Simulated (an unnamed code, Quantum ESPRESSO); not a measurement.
## Li2O (Fm-3m): Raman and infrared activity

Which lines does Li2O (Fm-3m) show in Raman and infrared spectra?

Method: DFT LDA, scalar-relativistic, plane waves, PseudoDojo norm-conserving pseudopotentials, in Quantum ESPRESSO 8.0 development, patched.

The experiments to compare with:

For Li2O, antifluorite (reference compound, spectrum in the supplementary information), “Metastable Cation-Disordered Niobium Tungsten Oxides as Li-ion Battery Anode Materials” (2023, arxiv:2306.08735) gives, by Raman spectroscopy: Raman mode (T2g) about 520 cm⁻¹ [reference compound quoted in passing for comparison; spectrum shown only in the …].

## Step 1: Set-up

It takes space group Fm-3m (No. 225, cubic). The conventional cell has a = 4.610 Å, b = 4.610 Å, c = 4.610 Å, α = 90.00°, β = 90.00°, γ = 90.00°. Li has 4 O at 2.00 Å nearest. Nearest to O lie 8 Li at 2.00 Å. Farther neighbours and most contacts between anions are not listed.

## Step 2: A probe with smearing

A cheap run with smearing and empty bands tells whether the crystal has a gap, which decides between fixed occupations and smearing later on.

Contents of probe.in:

```
&control
   calculation = 'scf'
   prefix = 'x'
   outdir = './tmp'
   pseudo_dir = './pseudo'
   tprnfor = .true.
   tstress = .true.
   verbosity = 'high'
/
&system
   ibrav = 0
   nat = 3
   ntyp = 2
   ecutwfc = 84.0
   occupations = 'smearing'
   smearing = 'gaussian'
   degauss = 0.01
/
&electrons
   conv_thr = 1.0d-07
   mixing_beta = 0.7
   electron_maxstep = 100
/
ATOMIC_SPECIES
 Li      6.9400  Li.upf
 O      15.9990  O.upf
CELL_PARAMETERS angstrom
    -2.305000000    0.000000000    2.305000000
     0.000000000    2.305000000    2.305000000
    -2.305000000    2.305000000    0.000000000
ATOMIC_POSITIONS crystal
 Li     0.750000000   0.750000000   0.750000000
 Li     0.250000000   0.250000000   0.250000000
 O      0.000000000   0.000000000   0.000000000
K_POINTS automatic
 6 6 6 0 0 0
```

Started as:

```sh
$ OMP_NUM_THREADS=1 mpirun -n 4 pw.x -nk 4 -in probe.in > probe.out
```

Log:

```text
[banners, grids, parts of the stress and lines that vanish by symmetry left out]
Program PWSCF v.8.0dev
     Message from routine setup:
     using ibrav=0 with symmetry is DISCOURAGED, use correct ibrav instead
[...]
kinetic-energy cutoff     =      84.0000  Ry
     charge density cutoff     =     336.0000  Ry
     scf convergence threshold =      1.0E-07
[...]
Exchange-correlation= SLA-PW-NOGX-NOGC
                           (   1   4   0   0   0   0   0)
[...]
48 Sym. Ops., with inversion, found
[...]
(     0          1          0      )
                  (     0          0          1      )
[...]
(  0.0000000  1.0000000  0.0000000 )
                  ( -0.0000000 -0.0000000  1.0000000 )
[...]
(     1          0         -1      )
                  (     0          0         -1      )
[...]
(     0          1         -1      )
                  (     0          1          0      )
[...]
( -1.0000000  0.0000000  0.0000000 )
                  (  0.0000000  1.0000000 -0.0000000 )
[...]
number of k points=    16  Gaussian smearing, width (Ry)=  0.0100
[...]
End of self-consistent calculation
[...]
the Fermi energy is     3.6563 ev
!    total energy              =     -61.75119427 Ry
[...]
convergence has been achieved in   7 iterations
[...]
atom    1 type  1   force =    -0.00000000   -0.00000000   -0.00000000
     atom    2 type  1   force =     0.00000000   -0.00000000    0.00000000
     atom    3 type  2   force =     0.00000000    0.00000000   -0.00000000
[...]
Total force =     0.000000     Total SCF correction =     0.000000
[...]
total   stress  (Ry/bohr**3)                   (kbar)     P=      -63.88
[...]
XML data file, charge density, pseudopotentials, collected wavefunctions

   JOB DONE.
```

Elapsed: 3.1 s, on 4 MPI ranks of Arm Neoverse N1, shared host.

Numbers from this step:

```yaml
volume_per_atom: 8.164 Å³
pressure: -6.388 GPa
gap_on_the_k_mesh: 4.840 eV
```

A gap of 4.8 eV opens on this mesh, so the crystal is taken as an insulator; the start stands at -6.4 GPa.

## Step 3: Relaxing the cell and atoms

Frequencies change by per cents with a per cent of volume, so the structure is first brought to rest at this level of theory.

Contents of relax.in:

```
&control
   calculation = 'vc-relax'
   prefix = 'x'
   outdir = './tmp'
   pseudo_dir = './pseudo'
   tprnfor = .true.
   tstress = .true.
   forc_conv_thr = 2.0d-05
   etot_conv_thr = 1.0d-07
   nstep = 40
/
&system
   ibrav = 0
   nat = 3
   ntyp = 2
   ecutwfc = 84.0
   occupations = 'fixed'
   nbnd = 8
/
&electrons
   conv_thr = 1.0d-11
   mixing_beta = 0.7
   electron_maxstep = 100
/
&ions
/
&cell
   press_conv_thr = 0.2
/
ATOMIC_SPECIES
 Li      6.9400  Li.upf
 O      15.9990  O.upf
CELL_PARAMETERS angstrom
    -2.305000000    0.000000000    2.305000000
     0.000000000    2.305000000    2.305000000
    -2.305000000    2.305000000    0.000000000
ATOMIC_POSITIONS crystal
 Li     0.750000000   0.750000000   0.750000000
 Li     0.250000000   0.250000000   0.250000000
 O      0.000000000   0.000000000   0.000000000
K_POINTS automatic
 10 10 10 0 0 0
```

Started as:

```sh
$ OMP_NUM_THREADS=1 mpirun -n 4 pw.x -nk 4 -in relax.in > relax.out
```

Log:

```text
[banners, grids, parts of the stress and lines that vanish by symmetry left out]
[banner, memory and clock lines left out]
Program PWSCF v.8.0dev

[...]
kinetic-energy cutoff     =      84.0000  Ry
     charge density cutoff     =     336.0000  Ry
     scf convergence threshold =      1.0E-11
[...]
energy convergence thresh.=      1.0E-07
     force convergence thresh. =      2.0E-05
     press convergence thresh. =      2.0E-01
     Exchange-correlation= SLA-PW-NOGX-NOGC
                           (   1   4   0   0   0   0   0)
[...]
48 Sym. Ops., with inversion, found
[...]
number of k points=    47
[...]
End of self-consistent calculation
[...]
highest occupied, lowest unoccupied level (ev):     2.4691    7.3098
!    total energy              =     -61.75119757 Ry
[...]
convergence has been achieved in  11 iterations
[...]
atom    1 type  1   force =    -0.00000000   -0.00000000    0.00000000
     atom    2 type  1   force =     0.00000000    0.00000000    0.00000000
     atom    3 type  2   force =    -0.00000000   -0.00000000   -0.00000000
     Total force =     0.000000     Total SCF correction =     0.000000
[...]
total   stress  (Ry/bohr**3)                   (kbar)     P=      -63.65
[...]
number of bfgs steps    =   0
[...]
CELL_PARAMETERS (angstrom)
[...]
ATOMIC_POSITIONS (crystal)
Li               0.7500000000        0.7500000000        0.7500000000
Li               0.2500000000        0.2500000000        0.2500000000
O                0.0000000000       -0.0000000000        0.0000000000
[...]
New effective cutoffs (rho, wfc):  342.37   85.85
[...]
End of self-consistent calculation
[...]
highest occupied, lowest unoccupied level (ev):     2.6921    7.5929
!    total energy              =     -61.75307140 Ry
[...]
convergence has been achieved in   6 iterations
[...]
atom    1 type  1   force =    -0.00000000   -0.00000000    0.00000000
     atom    2 type  1   force =     0.00000000    0.00000000   -0.00000000
     atom    3 type  2   force =    -0.00000000   -0.00000000   -0.00000000
     Total force =     0.000000     Total SCF correction =     0.000000
[...]
total   stress  (Ry/bohr**3)                   (kbar)     P=      -39.59
[...]
number of bfgs steps    =   1
[...]
CELL_PARAMETERS (angstrom)
[...]
ATOMIC_POSITIONS (crystal)
Li               0.7500000000        0.7500000000        0.7500000000
[...]
New effective cutoffs (rho, wfc):  353.88   88.73
[...]
End of self-consistent calculation
[...]
highest occupied, lowest unoccupied level (ev):     3.0478    8.0387
!    total energy              =     -61.75406563 Ry
[...]
convergence has been achieved in   8 iterations
[...]
atom    1 type  1   force =     0.00000000    0.00000000   -0.00000000
     atom    2 type  1   force =     0.00000000    0.00000000    0.00000000
     atom    3 type  2   force =     0.00000000    0.00000000    0.00000000
     Total force =     0.000000     Total SCF correction =     0.000000
[...]
total   stress  (Ry/bohr**3)                   (kbar)     P=        3.60
[...]
number of bfgs steps    =   2
[...]
CELL_PARAMETERS (angstrom)
[...]
ATOMIC_POSITIONS (crystal)
[...]
New effective cutoffs (rho, wfc):  352.93   88.50
[...]
End of self-consistent calculation
[...]
highest occupied, lowest unoccupied level (ev):     3.0181    8.0017
!    total energy              =     -61.75407262 Ry
[...]
convergence has been achieved in   5 iterations
[...]
atom    1 type  1   force =     0.00000000   -0.00000000    0.00000000
     atom    2 type  1   force =    -0.00000000    0.00000000   -0.00000000
     atom    3 type  2   force =    -0.00000000    0.00000000   -0.00000000
     Total force =     0.000000     Total SCF correction =     0.000000
[...]
total   stress  (Ry/bohr**3)                   (kbar)     P=       -0.25
[...]
number of bfgs steps    =   3
[...]
CELL_PARAMETERS (angstrom)
[...]
ATOMIC_POSITIONS (crystal)
[...]
New effective cutoffs (rho, wfc):  352.99   88.51
[...]
End of self-consistent calculation
[...]
highest occupied, lowest unoccupied level (ev):     3.0200    8.0040
!    total energy              =     -61.75407265 Ry
[...]
convergence has been achieved in   4 iterations
[...]
atom    1 type  1   force =     0.00000000    0.00000000   -0.00000000
     atom    2 type  1   force =     0.00000000   -0.00000000    0.00000000
     atom    3 type  2   force =     0.00000000    0.00000000   -0.00000000
     Total force =     0.000000     Total SCF correction =     0.000000
[...]
total   stress  (Ry/bohr**3)                   (kbar)     P=       -0.00
[...]
bfgs converged in   5 scf cycles and   4 bfgs steps
[...]
End of BFGS Geometry Optimization
     Final enthalpy           =     -61.7540726548 Ry
     File ./tmp/x.bfgs deleted, as requested
[...]
CELL_PARAMETERS (angstrom)
[...]
ATOMIC_POSITIONS (crystal)
[...]
Li               0.2500000000        0.2500000000        0.2500000000
O                0.0000000000       -0.0000000000        0.0000000000
[...]
Final scf calculation at the relaxed structure.
[...]
kinetic-energy cutoff     =      84.0000  Ry
     charge density cutoff     =     336.0000  Ry
     scf convergence threshold =      1.0E-13
[...]
press convergence thresh. =      2.0E-01
     Exchange-correlation= SLA-PW-NOGX-NOGC
                           (   1   4   0   0   0   0   0)
[...]
48 Sym. Ops., with inversion, found
[...]
number of k points=    47
[...]
End of self-consistent calculation
[...]
highest occupied, lowest unoccupied level (ev):     3.0200    8.0040
!    total energy              =     -61.75405780 Ry
[...]
convergence has been achieved in  13 iterations
[...]
atom    1 type  1   force =     0.00000000    0.00000000   -0.00000000
     atom    2 type  1   force =    -0.00000000   -0.00000000    0.00000000
     atom    3 type  2   force =     0.00000000    0.00000000    0.00000000
     Total force =     0.000000     Total SCF correction =     0.000000
[...]
total   stress  (Ry/bohr**3)                   (kbar)     P=       -0.25
[...]
XML data file, charge density, pseudopotentials, collected wavefunctions
```

It took 31 s on 4 MPI ranks.

The steps of the relaxation:

```csv
step,energy less that of the first step (eV),largest force (eV/Å),pressure (GPa),volume (Å³)
1,0.0000,0.0000,-6.37,24.49
2,-0.0255,0.0000,-3.96,23.71
3,-0.0390,0.0000,0.36,22.56
4,-0.0391,0.0000,-0.03,22.65
5,-0.0391,0.0000,0.00,22.64
6,-0.0389,0.0000,-0.03,22.64
```

```csv
"conventional cell, symmetrised",before,after,change
a (Å),4.610,4.491,-2.6 %
b (Å),4.610,4.491,-2.6 %
c (Å),4.610,4.491,-2.6 %
volume (Å³/atom),8.16,7.55,-7.5 %
```

Final coordinates:

```
CELL_PARAMETERS angstrom
-2.24550 0.00000 2.24550
0.00000 2.24550 2.24550
-2.24550 2.24550 0.00000
ATOMIC_POSITIONS crystal
Li 0.75000 0.75000 0.75000
Li 0.25000 0.25000 0.25000
O 0.00000 0.00000 0.00000
```

The last row of the table of steps is pw.x's closing run on a basis chosen anew for the final cell, so its energy can jump.

Read from the output:

```yaml
volume_per_atom: 7.548 Å³
pressure: -0.02500 GPa
gap_on_the_k_mesh: 4.984 eV
```

The volume changes by -7.5 % from the cell with which this run began.

## Step 4: Self-consistent run for the response

Perturbation theory inherits every error of the wavefunctions, so the threshold is set near the limit of the arithmetic. With a gap, occupations are fixed, which also allows the response to an electric field.

Contents of scf.in:

```
&control
   calculation = 'scf'
   prefix = 'x'
   outdir = './tmp'
   pseudo_dir = './pseudo'
   tprnfor = .true.
   tstress = .true.
/
&system
   ibrav = 0
   nat = 3
   ntyp = 2
   ecutwfc = 84.0
   occupations = 'fixed'
   nbnd = 8
/
&electrons
   conv_thr = 1.0d-12
   mixing_beta = 0.7
   electron_maxstep = 100
/
ATOMIC_SPECIES
 Li      6.9400  Li.upf
 O      15.9990  O.upf
CELL_PARAMETERS angstrom
    -2.245495711    0.000000000    2.245495711
     0.000000000    2.245495711    2.245495711
    -2.245495711    2.245495711    0.000000000
ATOMIC_POSITIONS crystal
 Li     0.750000000   0.750000000   0.750000000
 Li     0.250000000   0.250000000   0.250000000
 O      0.000000000   0.000000000   0.000000000
K_POINTS automatic
 12 12 12 0 0 0
```

Started as:

```sh
$ OMP_NUM_THREADS=1 mpirun -n 4 pw.x -nk 4 -in scf.in > scf.out
```

Log:

```text
[banners, grids, parts of the stress and lines that vanish by symmetry left out]
[banner, memory and clock lines left out]
Program PWSCF v.8.0dev

[...]
kinetic-energy cutoff     =      84.0000  Ry
     charge density cutoff     =     336.0000  Ry
     scf convergence threshold =      1.0E-12
[...]
Exchange-correlation= SLA-PW-NOGX-NOGC
                           (   1   4   0   0   0   0   0)
[...]
48 Sym. Ops., with inversion, found
[...]
number of k points=    72
[...]
End of self-consistent calculation
[...]
highest occupied, lowest unoccupied level (ev):     3.0200    8.0040
!    total energy              =     -61.75405769 Ry
[...]
convergence has been achieved in  13 iterations
[...]
atom    1 type  1   force =    -0.00000000   -0.00000000    0.00000000
     atom    2 type  1   force =     0.00000000    0.00000000    0.00000000
     atom    3 type  2   force =     0.00000000    0.00000000    0.00000000
     Total force =     0.000000     Total SCF correction =     0.000000
[...]
total   stress  (Ry/bohr**3)                   (kbar)     P=       -0.25
[...]
XML data file, charge density, pseudopotentials, collected wavefunctions
```

The job ended after 12 s (4 MPI ranks).

The cell stands at -0.025 GPa, close enough for phonons.

## Step 5: Zone-centre response

At q = 0 one unit cell holds all displacements; symmetry groups them into irreducible representations that are solved one by one. The response to a field gives ε∞ and the Born charges, which polar modes need. Third-order response adds the Raman tensors.

Contents of ph.in:

```
phonons
&inputph
   prefix = 'x'
   outdir = './tmp'
   fildyn = 'g.dyn'
   tr2_ph = 1.0d-18
   epsil = .true.
   lraman = .true.
   elop = .true.
/
0.000000000000 0.000000000000 0.000000000000
```

Started as:

```sh
$ OMP_NUM_THREADS=1 mpirun -n 4 ph.x -nk 4 -in ph.in > ph.out
```

Log:

```text
[banners, grids, parts of the stress and lines that vanish by symmetry left out]
[banner, memory and clock lines left out]
Program PHONON v.8.0dev

[...]
(   1q-points):
[...]
Exchange-correlation= PW
                           (   1   4   0   0   0   0   0)
[...]
kinetic-energy cut-off    =      84.0000  Ry
     charge density cut-off    =     336.0000  Ry
     convergence threshold     =      1.0E-18
[...]
Exchange-correlation= PW
                           (   1   4   0   0   0   0   0)
[...]
q = (   0.0000000   0.0000000   0.0000000 )
     49 Sym.Ops. (with q -> -q+G )
     G cutoff =  306.5009  (  16049 G-vectors)     FFT grid: ( 36, 36, 36)
     number of k points=    72
[...]
Mode symmetry, O_h (m-3m)  point group:
[...]
Dielectric constant
[...]
End of electric fields calculation
          Dielectric constant in cartesian axis
          (       2.897759012      -0.000000000       0.000000000 )
          (      -0.000000000       2.897759012       0.000000000 )
          (      -0.000000000       0.000000000       2.897759012 )
          Effective charges (d Force / dE) in cartesian axis without acoustic sum rule applied (asr)
           atom    1  Li    Mean Z*:        0.88894
      Ex  (        0.88894        0.00000       -0.00000 )
      Ey  (       -0.00000        0.88894        0.00000 )
      Ez  (       -0.00000        0.00000        0.88894 )
           atom    2  Li    Mean Z*:        0.88894
      Ex  (        0.88894       -0.00000       -0.00000 )
      Ey  (       -0.00000        0.88894        0.00000 )
      Ez  (       -0.00000        0.00000        0.88894 )
           atom    3  O     Mean Z*:       -1.77795
      Ex  (       -1.77795        0.00000        0.00000 )
      Ey  (        0.00000       -1.77795       -0.00000 )
      Ez  (        0.00000       -0.00000       -1.77795 )
          Effective charges Sum: Mean:       -0.00008
[...]
Effective charges (d Force / dE) in cartesian axis with asr applied:
           atom    1  Li    Mean Z*:        0.88896
[...]
atom    2  Li    Mean Z*:        0.88896
[...]
atom    3  O     Mean Z*:       -1.77793
[...]
Dielectric constant from finite-differences
          (       2.897717612       0.000000000      -0.000000000 )
          (       0.000000000       2.897717612       0.000000000 )
          (      -0.000000000       0.000000000       2.897717612 )
[...]
(       0.000000000       0.000000000       0.000000000 )
          (      -0.000000000      -0.000000000      -0.000000000 )
          (       0.000000000       0.000000000       0.000000000 )
          (      -0.000000000      -0.000000000       0.000000000 )
          (      -0.000000000       0.000000000      -0.000000000 )
          (       0.000000000      -0.000000000       0.000000000 )
          (       0.000000000       0.000000000      -0.000000000 )
          (       0.000000000      -0.000000000       0.000000000 )
[...]
(       0.000000000       0.000000000       0.000000000 )
          (      -0.000000000      -0.000000000      -0.000000000 )
          (      -0.000000000      -0.000000000       0.000000000 )
          (      -0.000000000      -0.000000000       0.000000000 )
          (       0.000000000      -0.000000000       0.000000000 )
[...]
Representation #   1 modes #   1   2   3
[...]
End of self-consistent calculation
     Convergence has been achieved
     Representation #   2 modes #   4   5   6
[...]
End of self-consistent calculation
     Convergence has been achieved
     Representation #   3 modes #   7   8   9
[...]
End of self-consistent calculation
     Convergence has been achieved
[...]
Dielectric constant in cartesian axis
          (       2.897759012      -0.000000000       0.000000000 )
          (      -0.000000000       2.897759012       0.000000000 )
          (      -0.000000000       0.000000000       2.897759012 )
          Effective charges (d Force / dE) in cartesian axis without acoustic sum rule applied (asr)
           atom    1  Li    Mean Z*:        0.88894
      Ex  (        0.88894        0.00000       -0.00000 )
      Ey  (       -0.00000        0.88894        0.00000 )
      Ez  (       -0.00000        0.00000        0.88894 )
           atom    2  Li    Mean Z*:        0.88894
      Ex  (        0.88894       -0.00000       -0.00000 )
      Ey  (       -0.00000        0.88894        0.00000 )
      Ez  (       -0.00000        0.00000        0.88894 )
           atom    3  O     Mean Z*:       -1.77795
      Ex  (       -1.77795        0.00000        0.00000 )
      Ey  (        0.00000       -1.77795       -0.00000 )
      Ez  (        0.00000       -0.00000       -1.77795 )
          Effective charges Sum: Mean:       -0.00008
[...]
Effective charges (d Force / dE) in cartesian axis with asr applied:
           atom    1  Li    Mean Z*:        0.88896
[...]
atom    2  Li    Mean Z*:        0.88896
[...]
atom    3  O     Mean Z*:       -1.77793
[...]
q = (    0.000000000   0.000000000   0.000000000 )
[...]
freq (    1) =       0.036042 [THz] =       1.202233 [cm-1]
     freq (    2) =       0.036042 [THz] =       1.202233 [cm-1]
     freq (    3) =       0.036042 [THz] =       1.202233 [cm-1]
     freq (    4) =      14.422925 [THz] =     481.096989 [cm-1]
     freq (    5) =      14.422925 [THz] =     481.096989 [cm-1]
     freq (    6) =      14.422925 [THz] =     481.096989 [cm-1]
     freq (    7) =      16.873934 [THz] =     562.853863 [cm-1]
     freq (    8) =      16.873934 [THz] =     562.853863 [cm-1]
     freq (    9) =      16.873934 [THz] =     562.853863 [cm-1]
[...]
Mode symmetry, O_h (m-3m)  point group:
     freq (   1-   3) =          1.2  [cm-1]   --> T_1u G_15  G_4- I
     freq (   4-   6) =        481.1  [cm-1]   --> T_1u G_15  G_4- I
     freq (   7-   9) =        562.9  [cm-1]   --> T_2g G_25' G_5+ R
```

Wall time 8.7 min (4 MPI ranks); 35 min of CPU time.

This step gave:

```
miss of the charge sum rule                                       : 7.00e-5 e
largest acoustic frequency at the zone centre before the sum rule : 1.2 cm⁻¹
highest optical zone-centre mode (no LO-TO term)                  : 562.9 cm⁻¹
lowest optical zone-centre mode                                   : 481.1 cm⁻¹
mean high-frequency dielectric constant                           : 2.898
largest Born charge in size (third of the trace)                  : 1.778 e
```

Born charge (rows field, columns displacement), before the sum rule (e), principal values of the symmetric part by kind of site:

```csv
atom,atoms with these values,low,middle,high,mean
Li1,2,0.89,0.89,0.89,0.89
O3,1,-1.78,-1.78,-1.78,-1.78
```

In full for Li1:

```
0.89 0.00 0.00
0.00 0.89 0.00
0.00 0.00 0.89
```

High-frequency dielectric tensor:

```
2.90 0.00 0.00
0.00 2.90 0.00
0.00 0.00 2.90
```

The acoustic modes at Γ come out as far as 1.2 cm⁻¹ from zero, where they should vanish, a small numerical error; the Born charges miss their sum rule by 7.0e-5 e, which is good.

(Part 1 of 3 ends here.)

[Host names and launcher messages were left out of these logs when they were recorded.]

[Logs are printed without paths, hosts, clocks, repeated set-up lines and the standing remarks that a program may print on its own settings, such as how far it seeks lower states.]

[Hosts, paths, dates, database ids (printed as entryN), source tags and the programs' standing remarks are cut or masked in the printed files.]
